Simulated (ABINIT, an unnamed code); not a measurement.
# Ta (Im-3m): electron-phonon coupling, part 2 of 6

Wanted: the coupling constant λ of Ta (Im-3m) at ambient pressure.

ABINIT 10.8.3; DFT PBE, scalar-relativistic, plane waves, PseudoDojo norm-conserving pseudopotentials.

So far. Step 3 (Relaxation): The volume changes by +1.6 % in this run and stands +1.6 % from the first cell. Step 4 (Self-consistent run for the response): The cell stands at -0.57 GPa: the relaxation ran with a smoothed and higher cutoff, and the difference is a stress of the finite basis. The relaxed cell has a = 3.320 Å (conventional setting).

### 5. Linear response at Γ

At q = 0 one unit cell holds all displacements. The response is solved for single atoms along the cell's directions, and symmetry skips those that follow from others. The crystal is treated as a metal, which screens a static field, so no field response is asked.

Contents of dfpt_gamma.abi:

```

# common to the responses
getwfk_filepath "gso_WFK"
kptopt 2
nqpt 1
qpt 0.0 0.0 0.0
asr 0
chneut 0

# displacements
rfphon 1
rfatpol 1 1
rfdir 1 1 1
tolvrs 1.0d-10
prtwf 0
prtpot 1

# basis, mesh and filling
ecut 25.0
ngkpt 12 12 12
nshiftk 1
shiftk 0.0 0.0 0.0
istwfk *1
occopt 7
tsmear 0.01
nband 12
nstep 100
diemac 1000000.0
prtebands 0
prtgsr 0

# cell and atoms
acell 5.43274471 5.43274471 5.43274471
rprim 
    -0.5773502692 0.5773502692 0.5773502692
    0.5773502692 -0.5773502692 0.5773502692
    0.5773502692 0.5773502692 -0.5773502692
ntypat 1
znucl 73
natom 1
typat 1
xred 
    0.0 0.0 0.0
pp_dirpath "./pseudo"
pseudos "Ta.upf"
```

Launch:

```
> OMP_NUM_THREADS=1 mpirun -n 4 abinit dfpt_gamma.abi > dfpt_gamma.log
```

Numbers of over 12 decimals in the logs are rounded to 6 here.

dfpt_gamma.abo, the main output file:

```text
[banners, grids, parts of the stress and lines that vanish by symmetry left out]
- input  file    -> dfpt_gamma.abi
- output file    -> dfpt_gamma.abo
- root for input  files -> dfpt_gammai
- root for output files -> dfpt_gammao

 Symmetries : space group Im -3 m (#229); Bravais cI (body-center cubic)
================================================================================
 Values of the parameters that define the memory need of the present run (RF).
     intxc =       0      iscf =       7    lmnmax =       8     lnmax =       8
     mgfft =      27  mpssoang =       4    mqgrid =    3001     natom =       1
  nloc_mem =       1    nspden =       1   nspinor =       1    nsppol =       1
      nsym =      48    n1xccc =    2501    ntypat =       1    occopt =       7
   xclevel =       2
-    mband =          12        mffmem =           1         mkmem =         217
-   mkqmem =         217        mk1mem =         217           mpw =         747
      nfft =       19683          nkpt =         868
- my_mband =          12
================================================================================
================================================================================

--------------------------------------------------------------------------------
------------- Echo of variables that govern the present computation ------------
--------------------------------------------------------------------------------
-
- outvars: echo of selected default values
-   iomode0 =  0 , fftalg0 =312 , wfoptalg0 =  0
-
- outvars: echo of global parameters not present in the input file
-  max_nthreads =    1
-
 -outvars: echo values of preprocessed input variables --------
            acell      5.4327447100E+00  5.4327447100E+00  5.4327447100E+00 Bohr
              amu      1.80947900E+02
              asr           0
           chneut           0
             ecut      2.50000000E+01 Hartree
-          fftalg         312
           istwfk        1    0    0    0    0    0    1    0    0    0
                         0    0    0    0    0    0    0    0    0    0
                         0    0    0    0    0    0    0    0    0    0
                         0    0    0    0    0    0    0    0    0    0
                         0    0    0    0    0    0    0    0    0    0
                       outvar_i_n : Printing only first  50 k-points.
              ixc     -101130
              kpt      0.00000000E+00  0.00000000E+00  0.00000000E+00
                       8.33333333E-02  0.00000000E+00  0.00000000E+00
                       1.66666667E-01  0.00000000E+00  0.00000000E+00
                       2.50000000E-01  0.00000000E+00  0.00000000E+00
                       [...]
                       outvar_i_n : Printing only first  50 k-points.
           kptopt           2
         kptrlatt       12    0    0      0   12    0      0    0   12
          kptrlen      6.51929365E+01
P           mkmem         217
P          mkqmem         217
P          mk1mem         217
            natom           1
            nband          12
           nbdbuf           2
            ngfft          27      27      27
             nkpt         868
             nqpt           1
            nstep         100
             nsym          48
           ntypat           1
              occ      2.000000  2.000000  2.000000  2.000000  2.000000  2.000000
                       1.000000  0.000000  0.000000  0.000000  0.000000  0.000000
                       2.000000  2.000000  2.000000  2.000000  2.000000  2.000000
                       1.000000  0.000000  0.000000  0.000000  0.000000  0.000000
                       [...]
                       prtocc : prtvol=0, do not print more k-points.
           occopt           7
        optdriver           1
        prtebands           0
           prtgsr           0
           prtpot           1
            prtwf           0
           rfphon           1
            rprim     -5.7735026920E-01  5.7735026920E-01  5.7735026920E-01
                       5.7735026920E-01 -5.7735026920E-01  5.7735026920E-01
                       5.7735026920E-01  5.7735026920E-01 -5.7735026920E-01
          spgroup         229
           symrel      1  0  0   0  1  0   0  0  1      -1  0  0   0 -1  0   0  0 -1
                      -1 -1 -1   0  0  1   0  1  0       1  1  1   0  0 -1   0 -1  0
                       0  1  0   1  0  0  -1 -1 -1       0 -1  0  -1  0  0   1  1  1
                       0  0  1  -1 -1 -1   1  0  0       0  0 -1   1  1  1  -1  0  0
                       [...]
           tolvrs      1.00000000E-10
            typat      1
              wtk        0.00058    0.00116    0.00116    0.00116    0.00116    0.00116
                         0.00058    0.00116    0.00116    0.00116    0.00116    0.00116
                         0.00116    0.00116    0.00116    0.00116    0.00116    0.00116
                         0.00116    0.00116    0.00116    0.00116    0.00116    0.00116
                       [...]
                       outvars : Printing only first  50 k-points.
            znucl       73.00000

================================================================================

 chkinp: Checking input parameters for consistency.

================================================================================
== DATASET  1 ==================================================================
-   mpi_nproc: 4, omp_nthreads: 1 (-1 if OMP is not activated)

--- !DatasetInfo
iteration_state: {dtset: 1, }
dimensions: {natom: 1, nkpt: 868, mband: 12, nsppol: 1, nspinor: 1, nspden: 1, mpw: 747, }
cutoff_energies: {ecut:  25.0, pawecutdg:  -1.0, }
electrons: {nelect:   1.30000000E+01, charge:   0.00000000E+00, occopt:   7.00000000E+00, tsmear:   1.00000000E-02, }
meta: {optdriver: 1, rfphon: 1, }
...

 mkfilename: getwfk from: gso_WFK

 Real(R)+Recip(G) space primitive vectors, cartesian coordinates (Bohr,Bohr^-1):
 R(1)= -3.1365966  3.1365966  3.1365966  G(1)=  0.0000000  0.1594084  0.1594084
 R(2)=  3.1365966 -3.1365966  3.1365966  G(2)=  0.1594084  0.0000000  0.1594084
 R(3)=  3.1365966  3.1365966 -3.1365966  G(3)=  0.1594084  0.1594084  0.0000000
 Unit cell volume ucvol=  1.2343434E+02 bohr^3
 Angles (23,13,12)=  1.09471221E+02  1.09471221E+02  1.09471221E+02 degrees
 setup1 : take into account q-point for computing boxcut.

 getcut: wavevector=  0.0000  0.0000  0.0000  ngfft=  27  27  27
         ecut(hartree)=     25.000   => boxcut(ratio)=   2.12942

--- Pseudopotential description ------------------------------------------------
- pspini: atom type   1  psp file is ./pseudo/Ta.upf

   2.81919910E+02                                ecore*ucvol(ha*bohr**3)
--------------------------------------------------------------------------------

 ==>  initialize data related to q vector <==

 The list of irreducible perturbations for this q vector is:
    1)    idir= 1    ipert=   1

================================================================================

 The perturbation idir=   2  ipert=   1 is
 symmetric of a previously calculated perturbation.
 So, its SCF calculation is not needed.

 The perturbation idir=   3  ipert=   1 is
 symmetric of a previously calculated perturbation.
 So, its SCF calculation is not needed.

--------------------------------------------------------------------------------
 Perturbation wavevector (in red.coord.)   0.000000  0.000000  0.000000
 Perturbation : displacement of atom   1   along direction   1
 Found     6 symmetries that leave the perturbation invariant.
 symkpt : the number of k-points, thanks to the symmetries,
 is reduced to   189 .

--------------------------------------------------------------------------------

--------------------------------------------------------------------------------

 dfpt_looppert : total number of electrons, from k and k+q
  fully or partially occupied states are    1.300000E+01 and    1.300000E+01.
 Initialisation of the first-order wave-functions :
  ireadwf=   0

--- !BeginCycle
iteration_state: {dtset: 1, }
solver: {iscf: 7, nstep: 100, nline: 4, wfoptalg: 0, }
tolerances: {tolvrs: 1.00E-10, }
...

     iter   2DEtotal(Ha)        deltaE(Ha) residm    vres2
-ETOT  1  0.171498     -1.212E+03 2.197E+00 1.424E+02
 ETOT  2  3.00120944987725E-03 -1.685E-01 7.019E-02 3.840E+00
 ETOT  3  3.60548584723119E-04 -2.641E-03 4.936E-05 1.206E-01
 ETOT  4  2.81704001764638E-04 -7.884E-05 1.991E-06 6.832E-04
 ETOT  5  2.81341106330046E-04 -3.629E-07 1.020E-08 2.224E-06
 ETOT  6  2.81340146585762E-04 -9.597E-10 1.761E-10 5.834E-09
 ETOT  7  2.81340129760110E-04 -1.683E-11 1.287E-12 1.509E-11

 At SCF step    7       vres2   =  1.51E-11 < tolvrs=  1.00E-10 =>converged.
================================================================================

 ----iterations are completed or convergence reached----

 Mean square residual over all n,k,spin=   43.872E-16; max=  12.869E-13

 Thirteen components of 2nd-order total energy (hartree) are
 1,2,3: 0th-order hamiltonian combined with 1st-order wavefunctions
     kin0=   6.94299681E+02 eigvalue=   6.40151463E+01  local=  -4.43145447E+02
 4,5,6: 1st-order hamiltonian combined with 1st and 0th-order wfs
 loc psp =  -1.65701330E+03  Hartree=   3.54688482E+02     xc=  -8.03805138E+01
 note that "loc psp" includes a xc core correction that could be resolved
 7,8,9: eventually, occupation + non-local contributions
    edocc=   2.56618705E+02     enl0=   3.66205652E+02   enl1=  -7.67590107E+02
 1-9 gives the relaxation energy (to be shifted if some occ is /=2.0)
   erelax=  -1.21230170E+03
 10,11,12 Non-relaxation  contributions : frozen-wavefunctions and Ewald
 fr.local=   7.95794927E+02 fr.nonlo=   3.83795046E+02  Ewald=   0.00000000E+00
 13,14 Frozen wf xc core corrections (1) and (2)
 frxc 1  =  -1.31178214E+02  frxc 2 =   1.63890227E+02
 Resulting in :
 2DEtotal=    0.2813401298E-03 Ha. Also 2DEtotal=    0.765565493740E-02 eV
    (2DErelax=   -1.2123017040E+03 Ha. 2DEnonrelax=    1.2123019853E+03 Ha)
    (  non-var. 2DEtotal :    2.7991786195E-04 Ha)

================================================================================

 ---- first-order wavefunction calculations are completed ----

 ==> Compute Derivative Database <==

  2nd-order matrix (non-cartesian coordinates, masses not included,
   asr not included )
     j1       j2             matrix element
  dir pert dir pert     real part     imaginary part

   1    1   1    1         0.0002799192         0.0000000000
   1    1   2    1        -0.0000933064         0.0000000000
   1    1   3    1        -0.0000933064         0.0000000000
   1    1   2    3         0.0000000000         0.0000000000
   1    1   3    3         0.0000000000         0.0000000000

   2    1   1    1        -0.0000933064         0.0000000000
   2    1   2    1         0.0002799192         0.0000000000
   2    1   3    1        -0.0000933064         0.0000000000
   2    1   1    3         0.0000000000         0.0000000000
   2    1   3    3         0.0000000000         0.0000000000

   3    1   1    1        -0.0000933064         0.0000000000
   3    1   2    1        -0.0000933064         0.0000000000
   3    1   3    1         0.0002799192         0.0000000000
   3    1   1    3         0.0000000000         0.0000000000
   3    1   2    3         0.0000000000         0.0000000000

   1    3   2    1         0.0000000000         0.0000000000
   1    3   3    1         0.0000000000         0.0000000000

   2    3   1    1         0.0000000000         0.0000000000
   2    3   3    1         0.0000000000         0.0000000000

   3    3   1    1         0.0000000000         0.0000000000
   3    3   2    1         0.0000000000         0.0000000000

  Dynamical matrix, in cartesian coordinates,
   if specified in the inputs, asr has been imposed
     j1       j2             matrix element
  dir pert dir pert     real part    imaginary part

   1    1   1    1         0.0000094841         0.0000000000
   1    1   2    1        -0.0000000000         0.0000000000
   1    1   3    1        -0.0000000000         0.0000000000

   2    1   1    1         0.0000000000         0.0000000000
   2    1   2    1         0.0000094841         0.0000000000
   2    1   3    1        -0.0000000000         0.0000000000

   3    1   1    1        -0.0000000000         0.0000000000
   3    1   2    1        -0.0000000000         0.0000000000
   3    1   3    1         0.0000094841         0.0000000000

  Phonon wavevector (reduced coordinates) :  0.00000  0.00000  0.00000
 Phonon energies in Hartree :
   5.362166E-06  5.362166E-06  5.362166E-06
 Phonon frequencies in cm-1    :
-  1.176859E+00  1.176859E+00  1.176859E+00

== END DATASET(S) ==============================================================
================================================================================

 -outvars: echo values of variables after computation
            acell      5.4327447100E+00  5.4327447100E+00  5.4327447100E+00 Bohr
           etotal      2.8134012976E-04
            fcart      0.0000000000E+00  0.0000000000E+00  0.0000000000E+00
           strten      0.0000000000E+00  0.0000000000E+00  0.0000000000E+00
================================================================================
```

With one atom there are acoustic modes alone, which should vanish; they come out at 1.18 cm⁻¹ in size, the error that the sum rule removes later.

### 6. Phonons on a q mesh

Linear response treats each wavevector of the 4×4×4 mesh in the unit cell; the first-order potentials are kept for the electron-phonon matrix elements.

Contents of dfpt_q.abi:

```
ndtset 7

# wavevectors
qpt1 0.25 0.0 0.0
qpt2 0.5 0.0 0.0
qpt3 0.25 0.25 0.0
qpt4 0.25 0.25 0.25
qpt5 -0.25 0.25 0.25
qpt6 0.5 0.5 0.25
qpt7 0.5 0.5 0.5

# displacements
getwfk_filepath "gso_WFK"
getwfq_filepath "gso_WFK"
kptopt 3
nqpt 1
rfphon 1
rfatpol 1 1
rfdir 1 1 1
tolvrs 1.0d-10
prtwf 0
prtpot 1

# basis, mesh and filling
ecut 25.0
ngkpt 12 12 12
nshiftk 1
shiftk 0.0 0.0 0.0
istwfk *1
occopt 7
tsmear 0.01
nband 12
nstep 100
diemac 1000000.0
prtebands 0
prtgsr 0

# cell and atoms
acell 5.43274471 5.43274471 5.43274471
rprim 
    -0.5773502692 0.5773502692 0.5773502692
    0.5773502692 -0.5773502692 0.5773502692
    0.5773502692 0.5773502692 -0.5773502692
ntypat 1
znucl 73
natom 1
typat 1
xred 
    0.0 0.0 0.0
pp_dirpath "./pseudo"
pseudos "Ta.upf"
```

Launch:

```
> OMP_NUM_THREADS=1 mpirun -n 4 abinit dfpt_q.abi > dfpt_q.log
```

dfpt_q.abo, the main output file:

```text
[banners, grids, parts of the stress and lines that vanish by symmetry left out]
- input  file    -> dfpt_q.abi
- output file    -> dfpt_q.abo
- root for input  files -> dfpt_qi
[...]
DATASET    1 : space group Im -3 m (#229); Bravais cI (body-center cubic)
[...]
nfft =       19683          nkpt =        1728
[...]
DATASET    2 : space group Im -3 m (#229); Bravais cI (body-center cubic)
[...]
nfft =       19683          nkpt =        1728
[...]
DATASET    3 : space group Im -3 m (#229); Bravais cI (body-center cubic)
[...]
nfft =       19683          nkpt =        1728
[...]
DATASET    4 : space group Im -3 m (#229); Bravais cI (body-center cubic)
[...]
nfft =       19683          nkpt =        1728
[...]
DATASET    5 : space group Im -3 m (#229); Bravais cI (body-center cubic)
[...]
nfft =       19683          nkpt =        1728
[...]
DATASET    6 : space group Im -3 m (#229); Bravais cI (body-center cubic)
[...]
nfft =       19683          nkpt =        1728
[...]
DATASET    7 : space group Im -3 m (#229); Bravais cI (body-center cubic)
[...]
nfft =       19683          nkpt =        1728
[...]
== DATASET  1 ==================================================================
[...]
cutoff_energies: {ecut:  25.0, pawecutdg:  -1.0, }
[...]
Perturbation : displacement of atom   1   along direction   1
[...]
-ETOT  1   54.639916365679     -1.483E+03 2.445E+00 8.401E+05
 ETOT  2   312.25602841380      2.576E+02 2.214E-01 4.878E+06
 ETOT  3   2.274202     -3.100E+02 1.327E-01 3.011E+03
 ETOT  4   2.055188     -2.190E-01 3.534E-04 3.024E-01
 ETOT  5   2.055086     -1.019E-04 1.236E-05 4.929E-03
[...]
At SCF step   11       vres2   =  2.48E-11 < tolvrs=  1.00E-10 =>converged.
[...]
Perturbation : displacement of atom   1   along direction   2
[...]
-ETOT  1   1.010076     -1.224E+03 2.414E+00 1.120E+02
[...]
At SCF step    9       vres2   =  1.37E-11 < tolvrs=  1.00E-10 =>converged.
[...]
Phonon wavevector (reduced coordinates) :  0.25000  0.00000  0.00000
 Phonon energies in Hartree :
[...]
Phonon frequencies in cm-1    :
-  5.858520E+01  7.541362E+01  1.113914E+02
[...]
== DATASET  2 ==================================================================
[...]
cutoff_energies: {ecut:  25.0, pawecutdg:  -1.0, }
[...]
Perturbation : displacement of atom   1   along direction   1
[...]
-ETOT  1   8.940116     -1.516E+03 2.632E+00 2.412E+04
[...]
At SCF step    9       vres2   =  5.49E-11 < tolvrs=  1.00E-10 =>converged.
[...]
Perturbation : displacement of atom   1   along direction   2
[...]
-ETOT  1   2.514162     -1.236E+03 3.169E+00 8.970E+01
[...]
At SCF step    8       vres2   =  8.06E-11 < tolvrs=  1.00E-10 =>converged.
[...]
Phonon wavevector (reduced coordinates) :  0.50000  0.00000  0.00000
 Phonon energies in Hartree :
[...]
Phonon frequencies in cm-1    :
-  8.733284E+01  1.364681E+02  1.408683E+02
[...]
== DATASET  3 ==================================================================
[...]
cutoff_energies: {ecut:  25.0, pawecutdg:  -1.0, }
[...]
Perturbation : displacement of atom   1   along direction   1
[...]
-ETOT  1   7.767711     -1.363E+03 3.072E+00 2.727E+04
[...]
Perturbation : displacement of atom   1   along direction   3
[...]
-ETOT  1   3.194916     -1.236E+03 2.447E+00 5.650E+03
[...]
Phonon wavevector (reduced coordinates) :  0.25000  0.25000  0.00000
 Phonon energies in Hartree :
[...]
Phonon frequencies in cm-1    :
-  9.018231E+01  1.018745E+02  1.450775E+02
[...]
== DATASET  4 ==================================================================
[...]
cutoff_energies: {ecut:  25.0, pawecutdg:  -1.0, }
[...]
Perturbation : displacement of atom   1   along direction   1
[...]
-ETOT  1   4.934051     -1.377E+03 2.343E+00 6.439E+03
[...]
Phonon wavevector (reduced coordinates) :  0.25000  0.25000  0.25000
 Phonon energies in Hartree :
[...]
Phonon frequencies in cm-1    :
-  1.189199E+02  1.189199E+02  1.189199E+02
[...]
== DATASET  5 ==================================================================
[...]
cutoff_energies: {ecut:  25.0, pawecutdg:  -1.0, }
[...]
Perturbation : displacement of atom   1   along direction   1
[...]
-ETOT  1   21.157765362123     -1.360E+03 2.486E+00 1.451E+05
[...]
Phonon wavevector (reduced coordinates) : -0.25000  0.25000  0.25000
 Phonon energies in Hartree :
[...]
Phonon frequencies in cm-1    :
-  1.043239E+02  1.043239E+02  1.394955E+02
[...]
== DATASET  6 ==================================================================
[...]
cutoff_energies: {ecut:  25.0, pawecutdg:  -1.0, }
[...]
Perturbation : displacement of atom   1   along direction   1
[...]
-ETOT  1   7.465778     -1.437E+03 3.351E+00 1.232E+04
[...]
Perturbation : displacement of atom   1   along direction   3
[...]
-ETOT  1   12.449244563572     -1.306E+03 2.633E+00 2.918E+04
[...]
At SCF step   11       vres2   =  2.05E-12 < tolvrs=  1.00E-10 =>converged.
[...]
Phonon wavevector (reduced coordinates) :  0.50000  0.50000  0.25000
 Phonon energies in Hartree :
[...]
Phonon frequencies in cm-1    :
-  1.133121E+02  1.399838E+02  1.522608E+02
[...]
== DATASET  7 ==================================================================
[...]
cutoff_energies: {ecut:  25.0, pawecutdg:  -1.0, }
[...]
Perturbation : displacement of atom   1   along direction   1
[...]
-ETOT  1   6.099521     -1.375E+03 2.262E+00 1.683E+03
[...]
ETOT  7   5.393615     -9.100E-09 3.648E-11 7.857E-07
 ETOT  8   5.393615     -3.133E-10 9.912E-13 6.848E-11
 At SCF step    8       vres2   =  6.85E-11 < tolvrs=  1.00E-10 =>converged.
[...]
Phonon wavevector (reduced coordinates) :  0.50000  0.50000  0.50000
 Phonon energies in Hartree :
[...]
Phonon frequencies in cm-1    :
-  1.633609E+02  1.633609E+02  1.633609E+02
[...]
fcart7     0.0000000000E+00  0.0000000000E+00  0.0000000000E+00
       
================================================================================
```

Numbers from this step:

- lowest mode on the q mesh (acoustic ones at the zone centre apart): 58.59 cm⁻¹

Frequencies (cm⁻¹) before the sum rule at the irreducible wavevectors but Γ, which is solved apart; negative means imaginary. Frequencies by wavevector:

| q (fractions) | star | mode 1 | mode 2 | mode 3 |
| --- | --- | --- | --- | --- |
| 0.25 0 0 | 12 | 58.59 | 75.41 | 111.4 |
| 0.5 0 0 | 6 | 87.33 | 136.5 | 140.9 |
| 0.25 0.25 0 | 24 | 90.18 | 101.9 | 145.1 |
| 0.25 0.25 0.25 | 2 | 118.9 | 118.9 | 118.9 |
| -0.25 0.25 0.25 | 6 | 104.3 | 104.3 | 139.5 |
| 0.5 0.5 0.25 | 12 | 113.3 | 140 | 152.3 |
| 0.5 0.5 0.5 | 1 | 163.4 | 163.4 | 163.4 |

[end of part 2 of 6]

[Host names and launcher messages were left out of these logs when they were recorded.]

[Logs are printed without paths, hosts, clocks, repeated set-up lines and the standing remarks that a program may print on its own settings, such as how far it seeks lower states.]

[Hosts, paths, dates, database ids (printed as entryN), source tags and the programs' standing remarks are cut or masked in the printed files.]
